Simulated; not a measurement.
# VCl2O (model structure): convergence and level of theory in optics, part 2 of 2

Aim: to see which settings the spectrum of VCl2O (model structure) depends on, and what each costs. The structure is a model built here, which may or may not match a known phase.

unnamed code; DFT, PBE+U, plane-wave PAW, default files, scalar-relativistic, independent-particle optical response without local fields.

So far. Step 4 (Line width, 0.03 eV): The static polarisability stays at 2.28 Å, the least direct gap stays at 2.34 eV, the onset goes from 2.52 to 2.56 eV and the strongest peak goes from 4.19 to 3.84 eV, at about the same cost. Step 5 (Sum at the mesh points, 12×13×1): The static polarisability stays at 2.28 Å and the least direct gap goes from 2.34 to 2.35 eV, in 47 % of the base run's time.

### 6. A changed input

In this try the input is made faulty on purpose, to show what that does.

input.yaml

```yaml
crystal:
  lattice:
    - [3.7792950543, 0.0, 0.0]
    - [0.0, 3.4977743049, 0.0]
    - [0.0, 0.0, 18.28]
  atoms:
    - { symbol: V, position: [0.0679284362, 0.5000729625, 0.5], spin: 2.0 }
    - { symbol: Cl, position: [-0.0049719142, 7.30284e-05, 0.4101556449] }
    - { symbol: Cl, position: [-0.0049719142, 7.28966e-05, 0.5898443551] }
    - { symbol: O, position: [0.5003633922, 0.5000729625, 0.5] }
magnetization:
  spin_polarized: true
kpoints:
  mp_grid: { grid: [7, 8, 1] }
scf:
  occupations: { method: gaussian, width: 0.02 }
  n_extra_bands: 1
  max_iter: 60
hamiltonian:
  xc: pbe
  pseudopotentials: { kind: paw }
  hubbard: [{ species: V, l: d, u_eff: 3.25 }]
output:
  optics:
    e_range: [0, 10]
    de: 0.05
    sigma: 0.15
    nscf_kmesh: { grid: [12, 14, 1] }
    bands: scf
```

On the command line:

```bash
dft run input.yaml --threads 4 --pin off --max-ram 8192MiB --backend cpu --events-out ev --progress --plain --runs-dir out
```

Numbers of over 12 decimals in the logs are rounded to 6 here.

What it wrote:

```text
Warning: the band count 18 (scf.n_extra_bands) hosts the net moment |M| = 2.0000 μB (N_el = 33) but caps the reachable moment at 2·n_bands − N_el = 3.0000 μB, below the 22 bands that the automatic rule leaves for it — a moment growing past the seed, or the majority channel's smearing tail, pins there with fewer empty majority states than that count leaves; raise or omit scf.n_extra_bands unless the cap is intended
[...]
Crystal: 4 atoms, lattice volume = 241.646 Å³
Basis set: ecut = 420 eV, 4739 PW (Γ)
Bands: 18, of which v1, the nominal top of the filled ones, is band 17 counted from 1 (16 counted from 0)
Symmetry: 4 space group operations
[...]
k-points: 20 of 56 (time reversal used)
[...]
Starting moments: Σ|m| = 2 μB on 1 of 4 sites
[...]
SCF iter   1: F=—  HF=-5641.841159 eV  |F-HF|=—  |Δ(HF+E_count)|=         —  Δρ=4.71e-2 (↑4.71e-2 ↓3.37e-2)  dr2=1.36e1  dr2_m=8.07e-1  M=1.000 μB ∫|m|=1.541 μB  β_m=0.30  ethr=3.10e-3  ⟨swp⟩=3.8  Hψ=3111  notcnv=0
[...]
SCF iter  19: F=-5640.154714 eV  HF=-5640.154714 eV  |F-HF|=5.46e-12  |Δ(HF+E_count)|=  9.09e-12  Δρ=1.15e-8 (↑1.15e-8 ↓1.04e-8)  dr2=6.35e-13  dr2_m=1.04e-13  M=1.000 μB ∫|m|=1.483 μB  ethr=1.00e-12  ⟨swp⟩=3.3  Hψ=1895  notcnv=0
SCF 1 converged in 19 iterations: F = -5640.154714 eV  dr2 = 6.35e-13
[...]
NSCF: frozen V_eff on 56 k-points
SCF converged after 19 iterations
Magnetization: 1.0000 μB (17.0000 up, 16.0000 down)
Absolute magnetization: 1.4825 μB (∫|ρ↑−ρ↓|, with the PAW one-centre terms)
[...]
Per-site moments (μB) at R_I (Å): [(0.767071, 0.674148), (-0.024825, 0.996155), (-0.024825, 0.996155), (-0.136507, 0.674148)]
Free energy (F): -5640.154714 eV
[...]
Internal energy: -5640.154714 eV  (E = F + TS)
E sigma→0 (E₀):  -5640.154714 eV
Fermi energy:    -3.184885 eV
[...]
--- Band table (eV; the first three rows and the last of 40) ---
  k-point 0 ↑: bands = [... 13 lower, -5.1475, -4.9784, -4.7511, -4.4132, -1.9638]
  k-point 1 ↑: bands = [... 13 lower, -5.1775, -4.6545, -4.6067, -4.5207, -1.9432]
  k-point 2 ↑: bands = [... 13 lower, -5.1758, -4.7800, -4.5392, -4.4163, -1.8483]
  k-point 19 ↓: bands = [... 13 lower, -5.8103, -5.1940, -4.5013, 0.0689, 0.1255]
Occupation matrices written to <dir>
```

Run time: 40 s. Hardware: 4 threads of Intel Xeon Platinum 8488C (Sapphire Rapids), shared host; peak memory 1.2 GiB.

The run finished. A setting was moved off its sound value on purpose, so it serves as a test and not as the result.

The fault put into the input: too few empty bands for the window (output.optics.bands = "scf" and scf.n_extra_bands = 1).

The cure is to go back to the base run's input.

The static polarisability goes from 2.28 to 0.830 Å and the least direct gap stays at 2.34 eV, in 50 % of the base run's time.

The runs together, line E ∥ x. The absorbance of the free sheet, E ∥ x by photon energy; read off at these points:

```
photon energy (eV)  sound run (%)  this run (%)
             1.500              0      -1.6e-14
             1.750              0       3.1e-11
             2.000              0             -
             2.250        0.00441             -
             2.500          0.383             -
             2.750           2.67             -
             2.950           5.27             -
             3.000           5.22             -
             3.250           3.79             -
             3.500           5.13             -
             3.750           7.59             -
             4.000           8.66             -
             4.200           8.90             -
             4.250           8.81             -
             4.500           7.15             -
             4.750           6.61             -
             5.000           6.29             -
             5.250           7.16             -
             5.500           8.30             -
             5.750           6.93             -
             6.000           8.42             -
             6.050           8.48             -
             6.250           8.18             -
             6.500           6.94             -
             6.750           6.49             -
             7.000           4.86             -
             7.250           4.23             -
             7.500           4.06             -
             7.750           3.42             -
             8.000           3.25             -
             8.250           2.86             -
             8.500           2.96             -
             8.750           2.79             -
             9.000           2.38             -
             9.250           2.34             -
             9.500           3.42             -
             9.750           4.20             -
            10.000           4.63             -
```

### 7. Hybrid HSE06

With a share of exact exchange the empty bands move up; the electron-hole attraction is still left out at this level.

This step: DFT, HSE06+U, plane-wave PAW, default files, scalar-relativistic, independent-particle optical response without local fields (unnamed code).

input.yaml, the sections that differ from step 6:

```yaml
kpoints:
  mp_grid: { grid: [4, 4, 1] }
scf:
  occupations: { method: gaussian, width: 0.02 }
  n_extra_bands: 19
hamiltonian:
  xc: hse06
  pseudopotentials: { kind: paw }
  hubbard: [{ species: V, l: d, u_eff: 3.25 }]
output:
  optics:
    e_range: [0, 10]
    de: 0.05
    sigma: 0.15
    nscf_kmesh: { grid: [6, 6, 1] }
    bands: scf
# crystal, magnetization: as in step 6
```

What it wrote:

```text
V: projections on atomic orbitals take those of the free atom [Ne] 3s2 3p6 3d3 4s2, of charge +0.00 (hamiltonian.pseudopotentials.projection_atoms); the dataset's partial waves leave at most 5.8e-7 of an orbital's norm unspanned inside its sphere
Cl: projections on atomic orbitals take those of the free atom [Ne] 3s2 3p5, of charge +0.00 (hamiltonian.pseudopotentials.projection_atoms); the dataset's partial waves leave at most 2.1e-7 of an orbital's norm unspanned inside its sphere
O: projections on atomic orbitals take those of the free atom [He] 2s2 2p4, of charge +0.00 (hamiltonian.pseudopotentials.projection_atoms); the dataset's partial waves leave at most 1.9e-8 of an orbital's norm unspanned inside its sphere
scf.n_extra_bands = 19 over 17 filled bands (N_el = 33.0): the run solves 36 bands
Engine: dft, x86_64-unknown-linux-gnu
Pseudopotentials: kind: paw
Pseudopotential: V, paw, valence charge 13, recommended cutoff 420 eV (normal), V.paw
Pseudopotential: Cl, paw, valence charge 7, recommended cutoff 420 eV (normal), Cl.paw
Pseudopotential: O, paw, valence charge 6, recommended cutoff 420 eV (normal), O.paw
Functional definition: HSE06
  parameter a = 0.25
  parameter omega = 0.11/bohr
  exchange = pbe_x - a*pbe_x_sr(omega) + a*exact_x_sr(omega)
  correlation = pbe_c
davidson cushion auto → off  (block headroom 18 ≥ Hubbard manifold empty extent 4; pin scf.eigensolver.cushion to override)
Crystal: 4 atoms, lattice volume = 241.646 Å³
Basis set: ecut = 420 eV, 4739 PW (Γ)
Bands: 36, of which v1, the nominal top of the filled ones, is band 17 counted from 1 (16 counted from 0)
Symmetry: 4 space group operations
Space group: Pmm2 (ITA 25), of the structure as read, at distance tolerance 6.2e-5 Å
Magnetic group: BNS 25.57 (UNI 155), of the structure as read, at distance tolerance 6.2e-5 Å
k-points: 9 of 16 (time reversal used)
Non-local potential: V, projectors of the file, l = 0: 3, l = 1: 2, l = 2: 3, l = 3: 1
Non-local potential: Cl, projectors of the file, l = 0: 2, l = 1: 2, l = 2: 2
Non-local potential: O, projectors of the file, l = 0: 2, l = 1: 2, l = 2: 1
PAW form: soft (Blöchl's): semilocal exchange-correlation on the pseudo side does not see the compensation charge
PAW frozen core: V, regenerated for the run's functional, and the local potential with it (the file was generated under x = pbe(κ = 0.804, μ = 0.219515), c = pbe(β = 0.066725))
PAW frozen core: Cl, regenerated for the run's functional, and the local potential with it (the file was generated under x = pbe(κ = 0.804, μ = 0.219515), c = pbe(β = 0.066725))
PAW frozen core: O, regenerated for the run's functional, and the local potential with it (the file was generated under x = pbe(κ = 0.804, μ = 0.219515), c = pbe(β = 0.066725))
PAW one-centre angular grid: V, 590 points (default); XC on 64 Gauss nodes
[...]
SCF iter   5: F=—  HF=-5640.060984 eV  |F-HF|=—  |Δ(HF+E_count)|=   1.04e-1  Δρ=1.73e-3 (↑1.73e-3 ↓1.24e-3)  dr2=8.27e-3  dr2_m=1.89e-3  M=1.000 μB ∫|m|=1.816 μB  β_m=0.30  ethr=2.20e-4  ⟨swp⟩=4.9  Hψ=1865  notcnv=0  defer=5
SCF iter   6: F=—  HF=-5640.099585 eV  |F-HF|=—  |Δ(HF+E_count)|=   3.86e-2  Δρ=1.59e-3 (↑9.50e-4 ↓1.59e-3)  dr2=9.19e-3  dr2_m=1.67e-3  M=1.000 μB ∫|m|=1.791 μB  β_m=0.30  ethr=2.51e-5  ⟨swp⟩=4.0  Hψ=1627  notcnv=0  defer=5
Mixer restart at iter 6: flushing history
spin-set hold released at iteration 6 (site moments contracting): the magnetisation degrees of freedom join the quasi-Newton model from the next iteration; the mixer history was flushed
SCF iter   7: F=—  HF=-5640.120396 eV  |F-HF|=—  |Δ(HF+E_count)|=   2.08e-2  Δρ=2.27e-3 (↑2.27e-3 ↓7.06e-4)  dr2=1.17e-2  dr2_m=3.95e-3  M=1.000 μB ∫|m|=1.731 μB  β_m=0.45  ethr=2.51e-5  ⟨swp⟩=3.1  Hψ=1391  notcnv=0
[...]
SCF 1 converged in 21 iterations: F = -5640.151039 eV  dr2 = 1.42e-12
[...]
Starting moments: Σ|m| = 2 μB on 1 of 4 sites; this step starts from the density that it was given
[...]
Functional: x = pbe(κ = 0.804, μ = 0.219515) + 0.25 (exact − pbe) at short range (hse, ω = 0.207870 Å⁻¹), c = pbe(β = 0.066725); HSE06 as pw.x's `hse` composes it (authors' and Libxc's form: `xc: wpbeh`)
Exchange kernel: α = 0.2500, screened, ω = 0.2079 Å⁻¹, Wigner–Seitz truncation, v(0) = 1029.4420 eV·Å³, q-mesh 4×4×1, nearest image of the exchange supercell L = 13.99 Å, pair-density grid 25×25×125, without the augmentation charges, whose exchange is taken in its separable form by FFT convolution over the k-point mesh (the finest that the files' search goes to), smooth part of the exact exchange by density-matrix convolution
Frozen-core exchange: fock
[...]
SCF 2 stopped early in 9 iterations: F = -5640.608315 eV  dr2 = 7.95e-6
hybrid outer 1: dexx = +3.352e-2 eV, tail = 1.26e-4 eV
Exchange kernel: α = 0.2500, screened, ω = 0.2079 Å⁻¹, Wigner–Seitz truncation, v(0) = 1029.4420 eV·Å³, q-mesh 4×4×1, nearest image of the exchange supercell L = 13.99 Å, pair-density grid 25×25×125, without the augmentation charges, whose exchange is taken in its separable form by FFT convolution over the k-point mesh (the finest that the files' search goes to), smooth part of the exact exchange by density-matrix convolution
Frozen-core exchange: fock
[...]
SCF 3 stopped early in 9 iterations: F = -5640.608086 eV  dr2 = 6.32e-10
hybrid outer 2: dexx = +3.733e-5 eV, tail = 1.79e-7 eV, Δn = 3.05e-3 e⁻, Δε = 1.49e-2 eV (about 8.67e-4 eV left of the loop's levels)
Exchange kernel: α = 0.2500, screened, ω = 0.2079 Å⁻¹, Wigner–Seitz truncation, v(0) = 1029.4420 eV·Å³, q-mesh 4×4×1, nearest image of the exchange supercell L = 13.99 Å, pair-density grid 25×25×125, without the augmentation charges, whose exchange is taken in its separable form by FFT convolution over the k-point mesh (the finest that the files' search goes to), smooth part of the exact exchange by density-matrix convolution
Frozen-core exchange: fock
[...]
SCF 4 converged in 8 iterations: F = -5640.608088 eV  dr2 = 1.69e-12
hybrid outer 3: dexx = +1.448e-7 eV, tail = 7.35e-10 eV, Δn = 1.83e-4 e⁻, Δε = 6.41e-4 eV (about 4.84e-5 eV left of the loop's levels)
NSCF: frozen V_eff on 16 k-points
```

The job ended after 18 min (4 threads; peak memory 2.8 GiB).

The run was cut off at the time limit after its SCF cycle had converged; no result of it is taken.

### 8. Functional PBEsol

Another local or semilocal functional on the same cell shows how much of the result is the choice of functional.

This step: DFT, PBEsol+U, plane-wave PAW, default files, scalar-relativistic, independent-particle optical response without local fields (unnamed code).

input.yaml, the sections that differ from step 7:

```yaml
kpoints:
  mp_grid: { grid: [7, 8, 1] }
scf:
  occupations: { method: gaussian, width: 0.02 }
hamiltonian:
  xc: pbesol
  pseudopotentials: { kind: paw }
  hubbard: [{ species: V, l: d, u_eff: 3.25 }]
output:
  optics:
    e_range: [0, 10]
    de: 0.05
    sigma: 0.15
    nscf_kmesh: { grid: [12, 14, 1] }
    bands: { spectra_wanted_up_to: 10 }
# crystal, magnetization: as in step 7
```

What it wrote:

```text
[...]
Crystal: 4 atoms, lattice volume = 241.646 Å³
Basis set: ecut = 420 eV, 4739 PW (Γ)
Bands: 22, of which v1, the nominal top of the filled ones, is band 17 counted from 1 (16 counted from 0)
[...]
k-points: 20 of 56 (time reversal used)
[...]
SCF 1 converged in 18 iterations: F = -5568.880316 eV  dr2 = 7.85e-12
[...]
SCF converged after 18 iterations
Magnetization: 1.0000 μB (17.0000 up, 16.0000 down)
[...]
Free energy (F): -5568.880316 eV
[...]
Fermi energy:    -3.212401 eV
[...]
(head of the table of spectra)
# eps_inf(xx yy zz) = 2.595391 2.389587 2.116965
# eps_inf_bands = all
# eps_inf_summed_bands(xx yy zz) = 2.512475 2.315641 2.030751
# eps_inf_completed(xx yy zz) = 2.595391 2.389587 2.116965
# k_sum = mesh_cells
# eps2_relative_error = 0.0094
# eps_inf_relative_error = 0.0051
# f_sum_n_eff(xx yy zz) = 17.016008 16.222328 15.562895 of n_electrons = 33.000000
# f_sum_n_eff_momentum_only(xx yy zz) = 16.919487 17.685142 16.899269
# n_bands = 37
# n_bands_set_by = photon_energy
# valid_up_to_ev = 13.162769
# evaluated_top_ev = 80.950000
# all_electron_strengths = true
# band_completion = completed
# lanczos_steps = 13
# wanted_up_to_ev = 10.000000
# change_inside_cells = 0.0038 (estimated)
```

It took 72 s on 4 threads; peak memory 2.2 GiB.

Read-outs, printed or worked out from the files:

| Item | Value |
| --- | --- |
| absolute magnetization | 1.506 μB |
| site moments | 0.7696, -0.02905, -0.02905, -0.1397 μB |
| static polarisability along x | 2.321 Å |
| onset (0.5 % absorbance, or the direct gap if higher) | 2.463 eV |
| strongest absorbance peak | 3.880 eV |
| peak absorbance | 8.875 % |
| least direct gap on the mesh | 2.292 eV |
| spectra valid up to | 13.16 eV |
| program's estimate of the k-sum error in Im epsilon | 0.94 % |
| electrons in the f-sum | 17.02 |

The absorbance of the free sheet, E ∥ x has structure finer than the step of the table below, so its rows give means over 0.25 eV, whole bins alone (the curve runs from 0 to 10 eV). Peaks (eV: height): base run 2.950: 5.27, 4.200: 8.90, 5.500: 8.30, 6.050: 8.48; functional PBEsol 2.950: 5.26, 3.900: 8.86, 5.500: 8.22, 6.050: 8.28.

The runs together, line E ∥ x. The absorbance of the free sheet, E ∥ x by photon energy; means over each step:

```
photon energy (eV)  base run (%)  functional PBEsol (%)
              2.00        3.4e-5                 1.7e-4
              2.25        0.0142                 0.0477
              2.50         0.482                  0.738
              2.75          2.78                   3.09
              3.00          4.92                   4.95
              3.25          4.03                   4.11
              3.50          5.09                   5.23
              3.75          7.46                   7.65
              4.00          8.75                   8.71
              4.25          8.67                   8.59
              4.50          7.24                   7.19
              4.75          6.55                   6.53
              5.00          6.37                   6.41
              5.25          7.20                   7.13
              5.50          8.04                   7.98
              5.75          7.19                   7.19
              6.00          8.27                   8.06
              6.25          8.09                   7.98
              6.50          7.05                   7.21
              6.75          6.39                   6.46
              7.00          4.94                   5.06
              7.25          4.26                   4.32
              7.50          4.01                   4.09
              7.75          3.48                   3.56
              8.00          3.22                   3.37
              8.25          2.90                   3.15
              8.50          2.94                   3.15
              8.75          2.78                   2.99
              9.00          2.40                   2.62
              9.25          2.41                   2.78
              9.50          3.42                   3.84
              9.75          4.18                   4.39
```

The static polarisability goes from 2.28 to 2.32 Å, the least direct gap goes from 2.34 to 2.29 eV, the onset goes from 2.52 to 2.46 eV and the strongest peak goes from 4.19 to 3.88 eV, at about the same cost.

### 9. Cost and result

Missteps, static runs and runs along another axis are left out of this table.

Times are for 4 threads of Intel Xeon Platinum 8488C (Sapphire Rapids), shared host. Results by setting:

```
no.                                                run  static polarisability along x (Å)  least direct gap on the mesh (eV)  time  memory (GiB)
  1                                           spectrum                              2.281                              2.337  80 s           2.2
  2                                line width, 0.03 eV                              2.281                              2.337  87 s           2.2
  3  sum at the mesh points, 12×13×1 (k not converged)                              2.281                              2.353  38 s           1.6
  4                                  functional PBEsol                              2.321                              2.292  72 s           2.2
```

### 10. Outcome

| Item | Value |
| --- | --- |
| static polarisability along x | 2.28 Å |
| onset (0.5 % absorbance, or the direct gap if higher) | 2.52 eV |
| strongest absorbance peak | 4.19 eV |
| peak absorbance | 8.90 % |

What this shows: The static polarisability, missteps apart, moves most in “functional PBEsol” (+2 %). It changes by under 1 % in “line width, 0.03 eV” and “sum at the mesh points, 12×13×1”. In the base run the highest peak of the absorbance is 8.9 % of normally incident light, at 4.19 eV (E ∥ x, up to 10 eV). Across the runs of step 9 the static polarisability along x runs from 2.281 Å (spectrum) to 2.321 Å (functional PBEsol), while the wall time spans a factor of 2.3. Excitons and phonon-assisted transitions are missing, and so are local fields. In the base run ε includes the program's bounded estimate of what the bands above those summed add. The magnetic state comes from one start and need not be the lowest. In the base run the cell is 18.3 Å high, and the in-plane polarisability is (ε − 1) times that height over 4π; a run in another cell uses its own height. Besides steps told in other documents, this task had 1 step that ran out of time; those not told in a step above aren't shown.

[Logs are printed without paths, hosts, clocks, repeated set-up lines and the standing remarks that a program may print on its own settings, such as how far it seeks lower states.]

[Hosts, paths, dates, database ids (printed as entryN), source tags and the programs' standing remarks are cut or masked in the printed files.]
